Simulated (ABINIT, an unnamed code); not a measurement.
# Aluminum (Fm-3m): phonons and their coupling to the electrons

Aim: phonons of metallic Aluminum (Fm-3m) and how strongly they couple to the electrons.

Method: DFT PBE, scalar-relativistic, plane waves, PseudoDojo norm-conserving pseudopotentials, in ABINIT 10.8.3.

## 1. The starting structure

Symmetry: Fm-3m, No. 225, cubic system. Conventional cell: a = 4.035 Å, b = 4.035 Å, c = 4.035 Å, α = 90.00°, β = 90.00°, γ = 90.00°. Nearest to Al lie 12 Al at 2.85 Å.

## 2. Relaxing the cell and atoms

The harmonic expansion needs vanishing forces, and a free crystal bears no stress, so cell and atoms are brought to rest. Stress is more sensitive to the basis than forces are: the last 3 Ha under the cutoff are smoothed with ecutsm, and the cutoff is raised above that of the later runs.

The starting cell comes from a relaxation made beforehand in the unnamed code (PBE, PseudoDojo NC).

File relax.abi:

```
# relaxation
ionmov 2
optcell 2
dilatmx 1.08
ntime 40
tolmxf 1.0d-05
tolvrs 1.0d-14
prtwf 0
prtden 0
chksymtnons 0

# basis, mesh and filling
ecut 21.0
ecutsm 3.0
ngkpt 14 14 14
nshiftk 1
shiftk 0.0 0.0 0.0
istwfk *1
occopt 7
tsmear 0.01
nband 6
nstep 100
diemac 1000000.0
prtebands 0
prtgsr 0

# cell and atoms
acell 3*1.0 Angstrom
rprim 
    0.0 2.017642282 2.017642282
    2.017642282 0.0 2.017642282
    2.017642282 2.017642282 0.0
ntypat 1
znucl 13
natom 1
typat 1
xred 
    0.0 0.0 0.0
pp_dirpath "./pseudo"
pseudos "Al.upf"
```

Run with:

```sh
$ OMP_NUM_THREADS=1 mpirun -n 4 abinit relax.abi > relax.log
```

Numbers of over 12 decimals in the logs are rounded to 6 here.

relax.abo, the main output file:

```text
[banners, grids, parts of the stress and lines that vanish by symmetry left out]
- input  file    -> relax.abi
- output file    -> relax.abo
- root for input  files -> relaxi
[...]
Symmetries : space group Fm -3 m (#225); Bravais cF (face-center cubic)
[...]
mpw =         654          nfft =       19683          nkpt =         104
[...]
== DATASET  1 ==================================================================
[...]
cutoff_energies: {ecut:  21.0, pawecutdg:  -1.0, }
[...]
ETOT  1  -2.316489    -2.316E+00 5.518E-02 1.409E+00
 ETOT  2  -2.317647    -1.158E-03 2.785E-03 6.446E-02
 ETOT  3  -2.317652    -4.831E-06 1.303E-03 5.279E-04
 ETOT  4  -2.317652    -6.050E-08 7.336E-04 1.547E-06
 ETOT  5  -2.317652    -1.863E-10 4.093E-04 1.446E-08
[...]
At SCF step    8       vres2   =  4.35E-16 < tolvrs=  1.00E-14 =>converged.
[...]
sigma(1 1)= -2.81063427E-07  sigma(3 2)=  0.00000000E+00
  sigma(2 2)= -2.81063427E-07  sigma(3 1)=  0.00000000E+00
  sigma(3 3)= -2.81063427E-07  sigma(2 1)=  0.00000000E+00
[...]
convergence: {deltae:  7.550E-15, res2:  4.351E-16, residm:  9.855E-05, diffor: null, }
etotal    :  -2.31765165E+00
[...]
ETOT  1  -2.317652    -2.318E+00 5.426E-05 4.638E-09
[...]
At SCF step    4       vres2   =  3.36E-15 < tolvrs=  1.00E-14 =>converged.
[...]
sigma(1 1)= -2.14303229E-07  sigma(3 2)=  0.00000000E+00
  sigma(2 2)= -2.14303229E-07  sigma(3 1)=  0.00000000E+00
  sigma(3 3)= -2.14303229E-07  sigma(2 1)=  0.00000000E+00
[...]
convergence: {deltae: -2.309E-14, res2:  3.361E-15, residm:  1.531E-05, diffor: null, }
etotal    :  -2.31765166E+00
[...]
ETOT  1  -2.317652    -2.318E+00 8.017E-06 4.781E-08
[...]
ETOT  4  -2.317652     1.421E-14 3.893E-06 3.466E-14
 ETOT  5  -2.317652     3.109E-15 4.013E-06 2.427E-16
 At SCF step    5       vres2   =  2.43E-16 < tolvrs=  1.00E-14 =>converged.
[...]
sigma(1 1)= -2.43663653E-11  sigma(3 2)=  0.00000000E+00
  sigma(2 2)= -2.43663653E-11  sigma(3 1)=  0.00000000E+00
  sigma(3 3)= -2.43663648E-11  sigma(2 1)=  0.00000000E+00
[...]
convergence: {deltae:  3.109E-15, res2:  2.427E-16, residm:  4.013E-06, diffor: null, }
etotal    :  -2.31765166E+00
[...]
At Broyd/MD step   3, gradients are converged :
[...]
sigma(1 1)= -2.43663653E-11  sigma(3 2)=  0.00000000E+00
  sigma(2 2)= -2.43663653E-11  sigma(3 1)=  0.00000000E+00
  sigma(3 3)= -2.43663648E-11  sigma(2 1)=  0.00000000E+00
[...]
- sigma(1 1)= -7.16883216E-07  sigma(3 2)=  0.00000000E+00
- sigma(2 2)= -7.16883216E-07  sigma(3 1)=  0.00000000E+00
- sigma(3 3)= -7.16883204E-07  sigma(2 1)=  0.00000000E+00
[...]
fcart     -0.0000000000E+00 -0.0000000000E+00 -0.0000000000E+00
           strten     -2.4366365262E-11 -2.4366365262E-11 -2.4366364829E-11
================================================================================

[key lines of the parts left out:]
pressure_GPa:   7.1688E-07
Total energy (etotal) [Ha]= -2.31765165611411E+00
```

The job ended after 21 s (4 MPI ranks of Intel Xeon at 2.70GHz, shared host).

Little changed from the start: no atom moved by 0.005 Å and no cell edge by 0.1 %.

This step gave:

| Property | Result |
| --- | --- |
| volume per atom | 16.43 Å³ |
| pressure | 7.17e-7 GPa |
| gap on the k-mesh | 0 eV |

## 3. Ground state

The response is built on these wavefunctions, so the potential is converged far more tightly than an energy would need. Occupations are smeared.

File gs.abi:

```
# ground state
tolvrs 1.0d-16
prtden 1
prtwf 1

# basis, mesh and filling
ecut 16.0
ngkpt 16 16 16
nshiftk 1
shiftk 0.0 0.0 0.0
istwfk *1
occopt 7
tsmear 0.01
nband 6
nstep 100
diemac 1000000.0
prtebands 0
prtgsr 0

# cell and atoms
acell 3*1.0 Angstrom
rprim 
    0.0 2.017713913 2.017713913
    2.017713913 0.0 2.017713913
    2.017713913 2.017713913 0.0
ntypat 1
znucl 13
natom 1
typat 1
xred 
    0.0 0.0 0.0
pp_dirpath "./pseudo"
pseudos "Al.upf"
```

Run with:

```sh
$ OMP_NUM_THREADS=1 mpirun -n 4 abinit gs.abi > gs.log
```

gs.abo, the main output file:

```text
[banners, grids, parts of the stress and lines that vanish by symmetry left out]
- input  file    -> gs.abi
- output file    -> gs.abo
- root for input  files -> gsi
[...]
Symmetries : space group Fm -3 m (#225); Bravais cF (face-center cubic)
[...]
mpw =         349          nfft =        8000          nkpt =         145
[...]
== DATASET  1 ==================================================================
[...]
cutoff_energies: {ecut:  16.0, pawecutdg:  -1.0, }
[...]
ETOT  1  -2.317032    -2.317E+00 1.214E-01 5.931E-01
 ETOT  2  -2.317893    -8.608E-04 1.151E-02 2.337E-02
 ETOT  3  -2.317897    -4.309E-06 2.073E-03 2.447E-04
 ETOT  4  -2.317897    -6.848E-08 1.406E-03 7.082E-07
 ETOT  5  -2.317897    -1.438E-10 4.838E-04 6.937E-09
 ETOT  6  -2.317897    -1.945E-12 2.588E-04 2.009E-11
 ETOT  7  -2.317897     4.885E-15 1.535E-04 8.251E-14
 ETOT  8  -2.317897     1.021E-14 1.001E-04 1.362E-16
 ETOT  9  -2.317897    -6.661E-15 1.061E-04 2.919E-19
 At SCF step    9       vres2   =  2.92E-19 < tolvrs=  1.00E-16 =>converged.
[...]
sigma(1 1)=  3.23431247E-06  sigma(3 2)=  0.00000000E+00
  sigma(2 2)=  3.23431247E-06  sigma(3 1)=  0.00000000E+00
  sigma(3 3)=  3.23431247E-06  sigma(2 1)=  0.00000000E+00
[...]
convergence: {deltae: -6.661E-15, res2:  2.919E-19, residm:  1.061E-04, diffor: null, }
etotal    :  -2.31789703E+00
[...]
sigma(1 1)=  3.23431247E-06  sigma(3 2)=  0.00000000E+00
  sigma(2 2)=  3.23431247E-06  sigma(3 1)=  0.00000000E+00
  sigma(3 3)=  3.23431247E-06  sigma(2 1)=  0.00000000E+00
[...]
- sigma(1 1)=  9.51567581E-02  sigma(3 2)=  0.00000000E+00
- sigma(2 2)=  9.51567581E-02  sigma(3 1)=  0.00000000E+00
- sigma(3 3)=  9.51567581E-02  sigma(2 1)=  0.00000000E+00
[...]
fcart     -0.0000000000E+00 -0.0000000000E+00 -0.0000000000E+00
           strten      3.2343124670E-06  3.2343124670E-06  3.2343124670E-06
================================================================================

[key lines of the parts left out:]
pressure_GPa:  -9.5157E-02
```

It took 7.2 s on 4 MPI ranks; 27 s of CPU time.

Numbers from this step:

| Property | Result |
| --- | --- |
| pressure | -0.09516 GPa |

The cell stands at -0.095 GPa, close enough for phonons.

## 4. Zone-centre response

At q = 0 one unit cell holds all displacements. The response is solved for single atoms along the cell's directions, and symmetry skips those that follow from others. The crystal is treated as a metal, which screens a static field, so no field response is asked.

File dfpt_gamma.abi:

```

# common to the responses
getwfk_filepath "gso_WFK"
kptopt 2
nqpt 1
qpt 0.0 0.0 0.0
asr 0
chneut 0

# displacements
rfphon 1
rfatpol 1 1
rfdir 1 1 1
tolvrs 1.0d-10
prtwf 0
prtpot 1

# basis, mesh and filling
ecut 16.0
ngkpt 16 16 16
nshiftk 1
shiftk 0.0 0.0 0.0
istwfk *1
occopt 7
tsmear 0.01
nband 6
nstep 100
diemac 1000000.0
prtebands 0
prtgsr 0

# cell and atoms
acell 3*1.0 Angstrom
rprim 
    0.0 2.017713913 2.017713913
    2.017713913 0.0 2.017713913
    2.017713913 2.017713913 0.0
ntypat 1
znucl 13
natom 1
typat 1
xred 
    0.0 0.0 0.0
pp_dirpath "./pseudo"
pseudos "Al.upf"
```

Run with:

```sh
$ OMP_NUM_THREADS=1 mpirun -n 4 abinit dfpt_gamma.abi > dfpt_gamma.log
```

dfpt_gamma.abo, the main output file:

```text
[banners, grids, parts of the stress and lines that vanish by symmetry left out]
- input  file    -> dfpt_gamma.abi
- output file    -> dfpt_gamma.abo
- root for input  files -> dfpt_gammai
- root for output files -> dfpt_gammao

 Symmetries : space group Fm -3 m (#225); Bravais cF (face-center cubic)
================================================================================
 Values of the parameters that define the memory need of the present run (RF).
     intxc =       0      iscf =       7    lmnmax =       6     lnmax =       6
     mgfft =      20  mpssoang =       3    mqgrid =    3001     natom =       1
  nloc_mem =       1    nspden =       1   nspinor =       1    nsppol =       1
      nsym =      48    n1xccc =    2501    ntypat =       1    occopt =       7
   xclevel =       2
-    mband =           6        mffmem =           1         mkmem =         513
-   mkqmem =         513        mk1mem =         513           mpw =         349
      nfft =        8000          nkpt =        2052
- my_mband =           6
================================================================================
================================================================================

--------------------------------------------------------------------------------
------------- Echo of variables that govern the present computation ------------
--------------------------------------------------------------------------------
-
- outvars: echo of selected default values
-   iomode0 =  0 , fftalg0 =312 , wfoptalg0 =  0
-
- outvars: echo of global parameters not present in the input file
-  max_nthreads =    1
-
 -outvars: echo values of preprocessed input variables --------
            acell      1.8897261259E+00  1.8897261259E+00  1.8897261259E+00 Bohr
              amu      2.69815390E+01
              asr           0
           chneut           0
             ecut      1.60000000E+01 Hartree
-          fftalg         312
           istwfk        1    0    0    0    0    0    0    0    1    0
                         0    0    0    0    0    0    0    0    0    0
                         0    0    0    0    0    0    0    0    0    0
                         0    0    0    0    0    0    0    0    0    0
                         0    0    0    0    0    0    0    0    0    0
                       outvar_i_n : Printing only first  50 k-points.
              ixc     -101130
              kpt      0.00000000E+00  0.00000000E+00  0.00000000E+00
                       6.25000000E-02  0.00000000E+00  0.00000000E+00
                       1.25000000E-01  0.00000000E+00  0.00000000E+00
                       1.87500000E-01  0.00000000E+00  0.00000000E+00
                       [...]
                       outvar_i_n : Printing only first  50 k-points.
           kptopt           2
         kptrlatt       16    0    0      0   16    0      0    0   16
          kptrlen      8.62766823E+01
P           mkmem         513
P          mkqmem         513
P          mk1mem         513
            natom           1
            nband           6
           nbdbuf           2
            ngfft          20      20      20
             nkpt        2052
             nqpt           1
            nstep         100
             nsym          48
           ntypat           1
              occ      2.000000  1.000000  0.000000  0.000000  0.000000  0.000000
                       2.000000  1.000000  0.000000  0.000000  0.000000  0.000000
                       2.000000  1.000000  0.000000  0.000000  0.000000  0.000000
                       2.000000  1.000000  0.000000  0.000000  0.000000  0.000000
                       [...]
                       prtocc : prtvol=0, do not print more k-points.
           occopt           7
        optdriver           1
        prtebands           0
           prtgsr           0
           prtpot           1
            prtwf           0
           rfphon           1
            rprim      0.0000000000E+00  2.0177139130E+00  2.0177139130E+00
                       2.0177139130E+00  0.0000000000E+00  2.0177139130E+00
                       2.0177139130E+00  2.0177139130E+00  0.0000000000E+00
          spgroup         225
           symrel      1  0  0   0  1  0   0  0  1      -1  0  0   0 -1  0   0  0 -1
                       0 -1  1   0 -1  0   1 -1  0       0  1 -1   0  1  0  -1  1  0
                      -1  0  0  -1  0  1  -1  1  0       1  0  0   1  0 -1   1 -1  0
                       0  1 -1   1  0 -1   0  0 -1       0 -1  1  -1  0  1   0  0  1
                       [...]
           tolvrs      1.00000000E-10
            typat      1
              wtk        0.00024    0.00049    0.00049    0.00049    0.00049    0.00049
                         0.00049    0.00049    0.00024    0.00049    0.00049    0.00049
                         0.00049    0.00049    0.00049    0.00049    0.00049    0.00049
                         0.00049    0.00049    0.00049    0.00049    0.00049    0.00049
                       [...]
                       outvars : Printing only first  50 k-points.
            znucl       13.00000

================================================================================

 chkinp: Checking input parameters for consistency.

================================================================================
== DATASET  1 ==================================================================
-   mpi_nproc: 4, omp_nthreads: 1 (-1 if OMP is not activated)

--- !DatasetInfo
iteration_state: {dtset: 1, }
dimensions: {natom: 1, nkpt: 2052, mband: 6, nsppol: 1, nspinor: 1, nspden: 1, mpw: 349, }
cutoff_energies: {ecut:  16.0, pawecutdg:  -1.0, }
electrons: {nelect:   3.00000000E+00, charge:   0.00000000E+00, occopt:   7.00000000E+00, tsmear:   1.00000000E-02, }
meta: {optdriver: 1, rfphon: 1, }
...

 mkfilename: getwfk from: gso_WFK

 Real(R)+Recip(G) space primitive vectors, cartesian coordinates (Bohr,Bohr^-1):
 R(1)=  0.0000000  3.8129267  3.8129267  G(1)= -0.1311329  0.1311329  0.1311329
 R(2)=  3.8129267  0.0000000  3.8129267  G(2)=  0.1311329 -0.1311329  0.1311329
 R(3)=  3.8129267  3.8129267  0.0000000  G(3)=  0.1311329  0.1311329 -0.1311329
 Unit cell volume ucvol=  1.1086778E+02 bohr^3
 Angles (23,13,12)=  6.00000000E+01  6.00000000E+01  6.00000000E+01 degrees
 setup1 : take into account q-point for computing boxcut.

 getcut: wavevector=  0.0000  0.0000  0.0000  ngfft=  20  20  20
         ecut(hartree)=     16.000   => boxcut(ratio)=   2.05983

--- Pseudopotential description ------------------------------------------------
- pspini: atom type   1  psp file is ./pseudo/Al.upf

   1.22442163E+01                                ecore*ucvol(ha*bohr**3)
--------------------------------------------------------------------------------

 ==>  initialize data related to q vector <==

 The list of irreducible perturbations for this q vector is:
    1)    idir= 1    ipert=   1

================================================================================

 The perturbation idir=   2  ipert=   1 is
 symmetric of a previously calculated perturbation.
 So, its SCF calculation is not needed.

 The perturbation idir=   3  ipert=   1 is
 symmetric of a previously calculated perturbation.
 So, its SCF calculation is not needed.

--------------------------------------------------------------------------------
 Perturbation wavevector (in red.coord.)   0.000000  0.000000  0.000000
 Perturbation : displacement of atom   1   along direction   1
 Found     4 symmetries that leave the perturbation invariant.
 symkpt : the number of k-points, thanks to the symmetries,
 is reduced to   621 .

--------------------------------------------------------------------------------

--------------------------------------------------------------------------------

 dfpt_looppert : total number of electrons, from k and k+q
  fully or partially occupied states are    3.000000E+00 and    3.000000E+00.
 Initialisation of the first-order wave-functions :
  ireadwf=   0

--- !BeginCycle
iteration_state: {dtset: 1, }
solver: {iscf: 7, nstep: 100, nline: 4, wfoptalg: 0, }
tolerances: {tolvrs: 1.00E-10, }
...

     iter   2DEtotal(Ha)        deltaE(Ha) residm    vres2
-ETOT  1  8.32723258029588E-03 -1.187E+01 2.038E+00 1.646E+01
 ETOT  2  1.18297865881800E-04 -8.209E-03 9.933E-03 1.661E-01
 ETOT  3  1.11444819239637E-06 -1.172E-04 1.180E-03 9.705E-04
 ETOT  4  3.20647945528663E-07 -7.938E-07 9.108E-06 2.044E-06
 ETOT  5  3.20072462756116E-07 -5.755E-10 1.275E-06 1.497E-08
 ETOT  6  3.20064955872112E-07 -7.505E-12 2.808E-08 5.877E-11

 At SCF step    6       vres2   =  5.88E-11 < tolvrs=  1.00E-10 =>converged.
================================================================================

 ----iterations are completed or convergence reached----

 Mean square residual over all n,k,spin=   44.993E-12; max=  28.083E-09

 Thirteen components of 2nd-order total energy (hartree) are
 1,2,3: 0th-order hamiltonian combined with 1st-order wavefunctions
     kin0=   1.05423981E+01 eigvalue=  -4.15859954E-01  local=  -5.24586351E+00
 4,5,6: 1st-order hamiltonian combined with 1st and 0th-order wfs
 loc psp =   1.16706067E+01  Hartree=   2.63753727E-01     xc=  -3.07330045E-01
 note that "loc psp" includes a xc core correction that could be resolved
 7,8,9: eventually, occupation + non-local contributions
    edocc=   5.66597781E-01     enl0=   6.47220865E+00   enl1=  -3.54224166E+01
 1-9 gives the relaxation energy (to be shifted if some occ is /=2.0)
   erelax=  -1.18759051E+01
 10,11,12 Non-relaxation  contributions : frozen-wavefunctions and Ewald
 fr.local=  -5.17489683E+00 fr.nonlo=   1.77112052E+01  Ewald=   0.00000000E+00
 13,14 Frozen wf xc core corrections (1) and (2)
 frxc 1  =  -2.65629835E+00  frxc 2 =   1.99589540E+00
 Resulting in :
 2DEtotal=    0.3200649594E-06 Ha. Also 2DEtotal=    0.870941123471E-05 eV
    (2DErelax=   -1.1875905133E+01 Ha. 2DEnonrelax=    1.1875905453E+01 Ha)
    (  non-var. 2DEtotal :    4.9253612744E-07 Ha)

================================================================================

 ---- first-order wavefunction calculations are completed ----

 ==> Compute Derivative Database <==

  2nd-order matrix (non-cartesian coordinates, masses not included,
   asr not included )
     j1       j2             matrix element
  dir pert dir pert     real part     imaginary part

   1    1   1    1         0.0000004920         0.0000000000
   1    1   2    1         0.0000002460         0.0000000000
   1    1   3    1         0.0000002460         0.0000000000
   1    1   2    3         0.0000000000         0.0000000000
   1    1   3    3         0.0000000000         0.0000000000

   2    1   1    1         0.0000002460         0.0000000000
   2    1   2    1         0.0000004920         0.0000000000
   2    1   3    1         0.0000002460         0.0000000000
   2    1   1    3         0.0000000000         0.0000000000
   2    1   3    3         0.0000000000         0.0000000000

   3    1   1    1         0.0000002460         0.0000000000
   3    1   2    1         0.0000002460         0.0000000000
   3    1   3    1         0.0000004920         0.0000000000
   3    1   1    3         0.0000000000         0.0000000000
   3    1   2    3         0.0000000000         0.0000000000

   1    3   2    1         0.0000000000         0.0000000000
   1    3   3    1         0.0000000000         0.0000000000

   2    3   1    1         0.0000000000         0.0000000000
   2    3   3    1         0.0000000000         0.0000000000

   3    3   1    1         0.0000000000         0.0000000000
   3    3   2    1         0.0000000000         0.0000000000

  Dynamical matrix, in cartesian coordinates,
   if specified in the inputs, asr has been imposed
     j1       j2             matrix element
  dir pert dir pert     real part    imaginary part

   1    1   1    1         0.0000000169         0.0000000000
   1    1   2    1        -0.0000000000         0.0000000000
   1    1   3    1         0.0000000000         0.0000000000

   2    1   1    1        -0.0000000000         0.0000000000
   2    1   2    1         0.0000000169         0.0000000000
   2    1   3    1         0.0000000000         0.0000000000

   3    1   1    1         0.0000000000         0.0000000000
   3    1   2    1         0.0000000000         0.0000000000
   3    1   3    1         0.0000000169         0.0000000000

  Phonon wavevector (reduced coordinates) :  0.00000  0.00000  0.00000
 Phonon energies in Hartree :
   5.865587E-07  5.865595E-07  5.865618E-07
 Phonon frequencies in cm-1    :
-  1.287348E-01  1.287349E-01  1.287354E-01

== END DATASET(S) ==============================================================
================================================================================

 -outvars: echo values of variables after computation
            acell      1.8897261259E+00  1.8897261259E+00  1.8897261259E+00 Bohr
           etotal      3.2006495587E-07
            fcart      0.0000000000E+00  0.0000000000E+00  0.0000000000E+00
           strten      0.0000000000E+00  0.0000000000E+00  0.0000000000E+00
================================================================================
```

It took 12 s on 4 MPI ranks.

With one atom there are acoustic modes alone, which should vanish; they come out at 0.13 cm⁻¹ in size, the error that the sum rule removes later.

(Continued in part 2 of 5.)

[Host names and launcher messages were left out of these logs when they were recorded.]

[Logs are printed without paths, hosts, clocks, repeated set-up lines and the standing remarks that a program may print on its own settings, such as how far it seeks lower states.]

[Hosts, paths, dates, database ids (printed as entryN), source tags and the programs' standing remarks are cut or masked in the printed files.]
